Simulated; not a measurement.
# Charge state +2 of Cu_i (void) in BP (F-43m), part 2 of 2

How does the lattice of BP (F-43m) respond to Cu_i (void) at charge +2, and which states lie at the filling edge? The model is a cell of 54 host atoms with 1 Cu put in.

Plane-wave PAW DFT, r2SCAN; relaxation and single points of a defect supercell at fixed charge in a uniform background.

So far: Starting point; Relaxation, r2SCAN.

## (3) Single point

Level of this step: plane-wave PAW DFT, r2SCAN; single point of a charged defect supercell on the structure relaxed with r2SCAN; PAW set soft_1.

This run also reports how far each state near the gap is spread, and the spin density at the nuclei.

qp2_M1.point/input.yaml reads:

```yaml
crystal:
  checkpoint: "../qp2_M1.relax.run"
  host: checkpoint
total_charge: 2
basis:
  ecutwfc: 500
  xc_grid: 2
hamiltonian:
  xc: r2scan
  pseudopotentials: { kind: paw, paw: { folder: soft_1 } }
kpoints:
  mp_grid: { grid: [2, 2, 2], shift: [0.5, 0.5, 0.5] }
magnetization:
  spin_polarized: true
  initial_magnetization: 1
  spin_locking: { lock_magnetization: hard }
scf:
  occupations: { method: fixed }
  max_iter: 100
output:
  forces: true
  eigenvalues: true
  charged_corrections:
    epsilon: 9.31
    static_epsilon: 9.42
    defect_position: [0.75, 0.083333, 0.75]
  eigenstates: { localisation: true }
  populations: true
  efg: {}
checkpoint:
  read: "../qp2_M1.relax.run"
  write: "../qp2_M1.point.run"
  compress: false
  write_wavefunctions: false
  write_every: 100000
```

Launch:

```
dft run input.yaml --threads 4 --pin off --max-ram 7536MiB --backend cpu --events-out ev --progress --plain --runs-dir out
```

Numbers of over 12 decimals in the logs are rounded to 6 here.

What it wrote:

```text
[...]
crystal.checkpoint: the structure is that of <dir>, a `relax` run, at its step 8: its result, under r2scan at a charge of 2 e; 55 atoms read, 0 with a starting moment; crystal.structure_sha256 for this input is
[...]
Crystal: 55 atoms, lattice volume = 630.129 Å³
Basis set: ecut = 500 eV, 16049 PW (Γ), exchange–correlation on 144×144×144 points (8 copies of the dense FFT grid, shifted against one another)
Bands: 172, of which v1, the nominal top of the filled ones, is band 117 counted from 1 (116 counted from 0)
Symmetry: 1 space group operations
[...]
k-points: 4 of 8 (time reversal used)
[...]
Stability of the state it starts from, as read at its close in the collinear treatment: not read, because the mixer in use, unlike msr1, does not test its closes by its own steps (another_mixer); its run was given moments
Starting moments: Σ|m| = 1 μB on 55 of 55 sites; this step starts from the density that it was given
[...]
SCF iter   1: F=—  HF=-31397.466147 eV  |F-HF|=—  |Δ(HF+E_count)|=         —  Δρ=2.13e-7 (↑2.13e-7 ↓1.95e-7)  dr2=9.65e-10  dr2_τ=3.54e-12  dr2_m=6.48e-12  M=1.000 μB ∫|m|=1.080 μB  β_m=1.20  ethr=1.33e-12  ⟨swp⟩=3.0  Hψ=3242  notcnv=0
[...]
SCF iter   2: F=-31397.466147 eV  HF=-31397.466147 eV  |F-HF|=1.93e-10  |Δ(HF+E_count)|=  1.78e-10  Δρ=1.55e-7 (↑1.55e-7 ↓1.54e-7)  dr2=5.84e-10  dr2_τ=1.95e-12  dr2_m=2.42e-13  M=1.000 μB ∫|m|=1.080 μB  ethr=1.00e-12  ⟨swp⟩=1.0  Hψ=1408  notcnv=0
SCF 1 converged in 2 iterations: F = -31397.466147 eV  dr2 = 5.84e-10
[...]
this state was not tested for a lower state beside it, because the mixer in use, unlike msr1, does not test its closes by its own steps (another_mixer; see scf.mixing.algorithm and scf.lower_state_search)
SCF converged after 2 iterations
Magnetization: 1.0000 μB (117.0000 up, 116.0000 down)
Absolute magnetization: 1.0816 μB (∫|ρ↑−ρ↓|, with the PAW one-centre terms)
[...]
Per-site moments (μB) at R_I (Å): [(0.012768, 0.797831), (0.00842113, 0.807001), (0.012622, 0.800629), [... 52 left out ...]
Free energy (F): -31397.466147 eV
[...]
Internal energy: -31397.466147 eV  (E = F + TS)
E sigma→0 (E₀):  -31397.466147 eV
Fermi energy:    9.431148 (↑ 9.404791, ↓ 9.431148) eV
[...]
--- Forces (eV/Å), atoms counted from 1 ---
  atom   1  B      0.00024660     0.00134992     0.00021780
  atom   2  P     -0.00095725    -0.00092950     0.00089534
  [... 2 atoms left out ...]
  atom   5  B      0.00490879     0.00153203    -0.00146908
  [... 16 atoms left out ...]
  atom  22  P     -0.00037000    -0.00259649     0.00035691
  [... 1 atom left out ...]
  atom  24  P     -0.00290643     0.00032805     0.00090581
  [... 11 atoms left out ...]
  atom  36  P      0.00151461     0.00241744    -0.00412956
  atom  37  B      0.00003399     0.00251143     0.00424641
  [... 3 atoms left out ...]
  atom  41  B     -0.00298062    -0.00279899    -0.00131234
  [... 5 atoms left out ...]
  atom  47  B      0.00177389     0.00493972     0.00212048
  [... 4 atoms left out ...]
  atom  52  P     -0.00211259     0.00163186     0.00044094
  [... 1 atom left out ...]
  atom  54  P      0.00162773    -0.00396734     0.00092790
  atom  55  Cu    -0.00633260    -0.00981617    -0.00886467
  max |Σ_I F_I| component: 3.25e-3 eV/Å
--- PAW observables at the nuclei: V_zz in 10²¹ V/m², potentials from the cell's mean, atoms counted from 1 ---
  [... 8 lines on atoms farther from the defect left out ...]
  atom   5  B  V_zz =    -0.356065   η = 0.1182   by run symmetry: allowed
            electrostatic potential = -325.581047 V   contact ρ = 484.982824 e/Å³   contact ρ_s (e/Å³): all electrons +0.006777, valence +0.021719
  [... 32 lines on atoms farther from the defect left out ...]
  atom  22  P  V_zz =    -2.750522   η = 0.6806   by run symmetry: allowed
[...]
atom  24  P  V_zz =    -2.993864   η = 0.6033   by run symmetry: allowed
[...]
atom  36  P  V_zz =    -2.795804   η = 0.6780   by run symmetry: allowed
[...]
atom  37  B  V_zz =    -0.407379   η = 0.3165   by run symmetry: allowed
[...]
atom  41  B  V_zz =    -0.478319   η = 0.1932   by run symmetry: allowed
[...]
atom  47  B  V_zz =    -0.414624   η = 0.3204   by run symmetry: allowed
[...]
atom  52  P  V_zz =    -3.044634   η = 0.6692   by run symmetry: allowed
[...]
atom  54  P  V_zz =    -3.196651   η = 0.4277   by run symmetry: allowed
[...]
atom  55  Cu V_zz =    +0.335437   η = 0.0231   by run symmetry: allowed
[...]
--- Charged-cell corrections in eV (Makov–Payne, q = +2.000 e, ε = 9.310 of the electrons, 9.420 with the ions) ---
[...]
E_corr1          = +1.042146  (monopole, q²α_M/2εL)
  F Makov-Payne    = n/a  (the rows are of the electrons' constant alone; dft place-levels tells what screens the charge)
[...]
--- Band table (eV; the first three rows and the last of 8) ---
[...]
[... further k-points left out ...]
--- Löwdin populations: 55 sites ---
  site symbol       q [e]    m [muB]
     0      B      3.6146     0.0207
     1      P      4.2626     0.0132
  [... 2 atoms left out ...]
     4      B      3.6663     0.0257
  [... 16 atoms left out ...]
    21      P      4.3241     0.0133
  [... 1 atom left out ...]
    23      P      4.3268     0.0139
  [... 11 atoms left out ...]
    35      P      4.3246     0.0133
    36      B      3.6658     0.0269
  [... 3 atoms left out ...]
    40      B      3.6600     0.0392
  [... 5 atoms left out ...]
    46      B      3.6657     0.0271
  [... 4 atoms left out ...]
    51      P      4.3272     0.0136
  [... 1 atom left out ...]
    53      P      4.3289     0.0170
    54     Cu     18.0077     0.0362
  spilling = 0.008062 (of n_electrons = 233.000000)
```

Run time: 56 s. Hardware: 4 threads of Arm Neoverse V1, shared host; peak memory 3.1 GiB.

States next to the filling edge at the first k-point, on the run's own zero (eigenstates.tsv). The participation number counts the atoms that a state is spread over, of 55; bands count from 0.

```tsv
spin	band	energy (eV)	occupation	participation	largest share on	share
down	110	8.358	1.00	36.4	Cu55	0.08
down	111	8.385	1.00	34.7	Cu55	0.09
down	112	8.591	1.00	53.0	Cu55	0.03
down	113	8.617	1.00	27.6	Cu55	0.13
down	114	8.646	1.00	29.8	Cu55	0.12
down	115	9.431	1.00	53.9	B5	0.02
down	116	9.486	0.00	53.8	B47	0.02
down	117	11.352	0.00	49.4	Cu55	0.05
down	118	11.463	0.00	54.1	P24	0.02
down	119	11.463	0.00	54.1	P26	0.02
down	120	11.787	0.00	50.5	P24	0.03
up	111	8.317	1.00	34.8	Cu55	0.09
up	112	8.559	1.00	29.3	Cu55	0.12
up	113	8.569	1.00	30.4	Cu55	0.11
up	114	8.577	1.00	53.1	Cu55	0.03
up	115	9.380	1.00	54.0	B5	0.02
up	116	9.405	1.00	53.9	B47	0.02
up	117	11.334	0.00	49.4	Cu55	0.05
up	118	11.439	0.00	54.1	P24	0.02
up	119	11.446	0.00	54.1	P26	0.02
up	120	11.766	0.00	51.7	B5	0.03
up	121	11.772	0.00	49.8	P34	0.03
```

Valence electrons by atom (Löwdin), nearest atoms first, with the excess over far atoms of the same element, which can also hold differences between inequivalent host sites (the log counts sites from 0):

```tsv
atom	distance from the centre (Å)	electrons	excess
Cu55	0.02	18.008	-
B41	2.04	3.660	0.048
B37	2.05	3.666	0.054
B47	2.05	3.666	0.054
B5	2.05	3.666	0.054
P36	2.35	4.325	0.068
P52	2.35	4.327	0.070
P22	2.35	4.324	0.067
```

The largest moments in the atoms' spheres: Cu55 0.05, B41 0.02, B47 0.01, B37 0.01, B5 0.01, B21 0.01 μB.

Contact couplings A = (2/3) μ0 ge μB gN μN ρs / (2S h), for each element's most abundant magnetic isotope:

```tsv
atom	isotope	distance from the centre (Å)	contact spin density (e/Å³)	A (MHz)
Cu55	63Cu	0.02	-0.157	-27.6
P54	31P	2.36	0.0164	4.4
B41	11B	2.04	0.0197	4.2
P40	31P	2.36	0.0142	3.8
P34	31P	3.94	-0.0110	-3.0
B47	11B	2.05	0.00942	2.0
B37	11B	2.05	0.00905	1.9
P26	31P	5.07	0.00613	1.6
P10	31P	5.07	0.00557	1.5
P14	31P	5.07	0.00543	1.5
```

From the caveats of place-levels on the r2SCAN run of this state at a 2×2×2 shifted mesh, each cut to its opening words:

- charge +2 (1 μB): it parts from the run at its places by a charge that spreads by about 3 Å along one vector (1.4 Å or more is wide), by its potential at epsilon 9.31, taken for [...]
- charge +2 (1 μB): a band-filling correction moves a carrier to the host's band edge, which changes its energy by -0.868 eV
- charge +2 (1 μB): filled levels lie above empty ones at the fixed electron count
- charge +2 (1 μB): flagged: stability check not made

## (4) Summary of results

```json
{"charge": "+2", "total moment": "1.00 μB, locked in the input", "energy gained in the first finished relaxation of this state as set up": "2.57 eV, from the start as set up", "largest displacement from the places given at the start": "0.09 Å", "neighbours of Cu55": "B 2.04, B 2.05, B 2.05, B 2.05, P 2.35, P 2.35, P 2.35, P 2.36, P 2.36, P 2.36 Å", "states at the filling edge": "highest filled above lowest empty", "largest moment in an atom's sphere": "0.05 μB on Cu55"}
```

What this shows: At charge +2 the cell relaxes by 2.57 eV from its start (a figure that depends in part on that start) in its first finished relaxation; after the last one (r2SCAN) atoms stand up to 0.09 Å from the places given at the start. place-levels (r2SCAN) holds charge +2 at 1 μB, and puts (+2/+1) at -0.03 eV (with band filling) above the valence top, with a gap of 1.41 eV. The energy fell by 2.572 eV from the randomly displaced start; against the sites as typed, B5 ends farthest off, by 0.09 Å, once the mean shift is taken out. Against a neutral run at the same places, place-levels reads the difference in charge as wide (2.95 Å where it is widest against the cell, wide from 1.36 Å); the carrier so read can be that of either run. Under r2SCAN at a 2×2×2 shifted mesh, the highest filled level lies above the lowest empty one, over k-points or spin channels, which fixed occupations don't describe. Under r2SCAN at a 2×2×2 shifted mesh, the place-levels run that reads this state adds a band-filling term of -0.87 eV, which it does where it finds carriers beyond a band edge of the host. Under r2SCAN the spin or a carrier reads as spread out; as far as it is, those hyperfine couplings shrink as the cell grows and aren't those of a centre alone. Keep in mind: r2SCAN makes the gap too small and tends to spread out bound carriers.

[Logs are printed without paths, hosts, clocks, repeated set-up lines and the standing remarks that a program may print on its own settings, such as how far it seeks lower states.]

[Hosts, paths, dates, database ids (printed as entryN), source tags and the programs' standing remarks are cut or masked in the printed files.]

[A defect's name tells the site on which it was built; relaxed atoms can leave that site.]

[For some hosts the program warned that the k-mesh of the response run may be too coarse for force constants and the static dielectric constant; such warnings are not shown here.]
